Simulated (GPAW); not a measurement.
# Quasiparticle gap of Ca3BiN (Pm-3m) in GPAW, part 2 of 2

Aim: the G0W0 gap of Ca3BiN (Pm-3m) on LDA, step by step.

GPAW 26.7.0; LDA and many-body steps on it, plane waves. Known limits of the many-body steps: not at the basis limit; no spin-orbit coupling; coarse k mesh.

So far. Step 2 (Ground state): The gap is direct, at Γ. Step 3 (Empty states on the mesh, 2×2×2 mesh, 403 bands): On this mesh the gap is 0.367 eV.

## (4) Screening and self-energy, 2×2×2 mesh, 182 bands, screening to 78 eV

Now the one-shot GW correction: screening in the RPA, then the self-energy of the levels asked for.

This step: G0W0 on LDA, plane waves, PAW.

Input file run.py:

```python
import json
import numpy as np
from gpaw.mpi import world
from gpaw.response.g0w0 import G0W0

gw = G0W0('full.gpw',
    filename='gw',
    kpts=[0],
    bands=(23, 27),
    ecut=78,
    nbands=182,
    integrate_gamma='WS',
    ppa=True)
gw.calculate()
res = {mode: {k: v for k, v in r.items() if k != 'sigma_eskwn'}
       for mode, r in gw.all_results.items()}

if world.rank == 0:
    with open('result.json', 'w') as f:
        json.dump(res, f, default=lambda x: x.tolist())
```

On the command line:

```bash
$ mpirun -n 4 gpaw python run.py
```

Numbers of over 12 decimals in the logs are rounded to 6 here.

The log of the run:

```text
Using integrator: PointIntegrator
FrequencyGridDescriptor(from 0.000+0.000j to 0.000+27.211j eV, 2 points)
Nonperiodic BCs:  [False False False]
Using integrator: PointIntegrator
FrequencyGridDescriptor(from 0.000+0.000j to 0.000+27.211j eV, 2 points)
Nonperiodic BCs:  [False False False]
  ___  _ _ _
 |   || | | |
 | | || | | |
 |__ ||_____|
 |___|

BZ k-points: Symmetries present (total): 48

  [... matrices ...]
8 k-points: 2 x 2 x 2 Monkhorst-Pack grid + [1/4,1/4,1/4]
4 k-points in the irreducible part of the Brillouin zone
       k-points in crystal coordinates                weights
   0:     0.00000000    0.00000000    0.00000000          1/8
   1:     0.50000000    0.00000000    0.00000000          3/8
   2:     0.50000000    0.50000000    0.00000000          3/8
   3:     0.50000000    0.50000000    0.50000000          1/8

Distributing spins, k-points and bands (1 x 1 x 4) over 4 processes
Number of blocks: 1

Quasi particle states:
k-points (IBZ indices): [0]
Band range: (23, 27)
  [... matrices ...]
Computational parameters:
Plane wave cut-off: 78 eV
Number of bands: 182
Coulomb cutoff: None
Broadening: 0.1 eV

fxc modes: GW
Kernel: RPA
Using Godby-Needs plasmon-pole approximation:
  Fitting energy: i*E0, E0 = 1.000 Hartree
Summing all q:

Calculating screened Coulomb potential
No Coulomb truncation
FrequencyGridDescriptor(from 0.000+0.000j to 0.000+27.211j eV, 2 points)
Removing empty qpoint cache files...

Calculating chi0 body with:
    Ground state adapter containing:
    Number of spins: 1
    Number of kpoints: 8
    Number of irreducible kpoints: 4
    Number of completely occupied states: 25
    Number of partially occupied states: 25
    Occupied states memory: 8.3740234375 M / cpu

    Linear response parametrization:
    q_c: [0.0, 0.0, 0.0]
    Number of frequency points: 2
    Planewave cutoff: 78.0
    Number of bands: 182
    Number of planewaves: 179
    Broadening (eta): 1e-06
    comm.size: 4
    kncomm.size: 4
    blockcomm.size: 1

    Memory estimate of potentially large arrays:
        chi0_wGG: 0.977814 M / cpu
Integrating chi0 body.

Symmetries of q_c:
    Direct symmetries (Uq -> q): 48
    Indirect symmetries (TUq -> q): 0
In total 48 allowed symmetries.

  [... matrices ...]
4 groups of equivalent kpoints. 50.0% reduction.

Integral kind: response function
Integrating chi0 head and wings.

Symmetries of q_c:
    Direct symmetries (Uq -> q): 48
    Indirect symmetries (TUq -> q): 0
In total 48 allowed symmetries.

  [... matrices ...]
4 groups of equivalent kpoints. 50.0% reduction.

Integral kind: response function wings

Calculating chi0 body with:
    Ground state adapter containing:
    Number of spins: 1
    Number of kpoints: 8
    Number of irreducible kpoints: 4
    Number of completely occupied states: 25
    Number of partially occupied states: 25
    Occupied states memory: 8.3740234375 M / cpu

    Linear response parametrization:
[... the further q-points ...]

Results:
f:      Occupation numbers
eps:     KS-eigenvalues [eV]
vxc:     KS vxc [eV]
exx:     Exact exchange [eV]
sigma:   Self-energies [eV]
dsigma:  Self-energy derivatives
Z:       Renormalization factors
qp:      QP-energies [eV]

k-point 0 (0): (0.000, 0.000, 0.000)                GW
band       f     eps     vxc     exx   sigma  dsigma       Z      qp
                                                                   GW
  23   1.000   5.940 -15.025 -17.144   2.188  -0.288   0.776   5.993
  24   1.000   5.940 -15.025 -17.144   2.188  -0.288   0.776   5.993
  25   0.000   6.306 -10.936  -5.671  -4.318  -0.249   0.801   7.064
  26   0.000   6.306 -10.936  -5.671  -4.318  -0.249   0.801   7.064
```

The job ended after 23 s (4 MPI ranks of Intel Xeon Platinum 8175M at 2.50GHz (Skylake/Cascade Lake), shared host; peak memory 1.8 GiB).

This step gave:

```yaml
g0w0_gap_on_the_points_computed: 1.071 eV
least_direct_g0w0_gap_on_the_computed_points: 1.071 eV
z_at_the_valence_top: 0.7763
z_at_the_conduction_bottom: 0.8006
starting_gap_on_the_mesh: 0.3666 eV
k_of_the_valence_top: 0, 0, 0
k_of_the_conduction_bottom: 0, 0, 0
```

The gap on the mesh goes from 0.37 eV to 1.07 eV, a correction of +0.70 eV.

Limits: finite bands, cutoff and mesh; model gap, bands may invert with spin-orbit coupling; no spin-orbit coupling; coarse k mesh. v1 is the top filled band, c1 the lowest empty one. The levels before and after the correction (eV, zero at the valence-band top of each column):

```
           conduction bottom  valence top
Kohn-Sham               0.37         0.00
     G0W0               1.07         0.00
```

```
             level  energy (eV)
Kohn-Sham  Γ v2-v1        0.000
Kohn-Sham  Γ c1-c2        0.367
     G0W0  Γ v2-v1        0.000
     G0W0  Γ c1-c2        1.071
```

## (5) Where the time went

Times are wall times on 4 MPI ranks of Intel Xeon Platinum 8175M at 2.50GHz (Skylake/Cascade Lake), shared host, good to a factor of about two.

```
                     step  time  share  memory (GiB)
             ground state  33 s   29 %          0.83
 empty states on the mesh  56 s   50 %           4.6
screening and self-energy  23 s   21 %           1.8
```

## (6) What came out

| Item | Value |
| --- | --- |
| LDA gap | 0.37 eV, direct |
| G0W0 gap on the mesh | 1.07 eV |
| GW settings | 2×2×2 mesh, 182 bands, screening to 78 eV, Godby-Needs plasmon pole |
| known limits | not at the basis limit; no spin-orbit coupling; coarse k mesh |

In words: G0W0 moves the gap on the mesh from 0.37 eV to 1.07 eV (+0.70 eV), with Z of 0.78 and 0.80 at the edges. Only 1 of the mesh's irreducible points was corrected, so a valley elsewhere could overtake. The dearest step here is «empty states on the mesh». Bands and cutoff are finite, so the gap is not at the basis limit. The miss can reach some tenths of an eV and take either sign; the mesh is an error of its own. These stock PAW sets were not made for GW. In the G0W0 run levels were corrected at 1 k point alone, so a gap called «on the mesh» is the least over those, and an edge elsewhere would be missed. The 2×2×2 mesh is coarse for this cell, which bears on the long-range parts of exchange and screening. Where an edge is built on 6p states of lead, bismuth or thallium, scalar-relativistic gaps usually stand too wide, by a few tenths to over one eV. The many-body steps are scalar-relativistic: spin-orbit coupling is not in them.

[Paths, hosts, dates, memory and timing lines, banners, echoed tables and standing remarks are left out of the program output.]

[Logs are printed without paths, hosts, clocks, repeated set-up lines and the standing remarks that a program may print on its own settings, such as how far it seeks lower states.]

[Runs of the session that timed out or met a known fault of the program may be left out.]

[Hosts, paths, dates, database ids (printed as entryN), source tags and the programs' standing remarks are cut or masked in the printed files.]
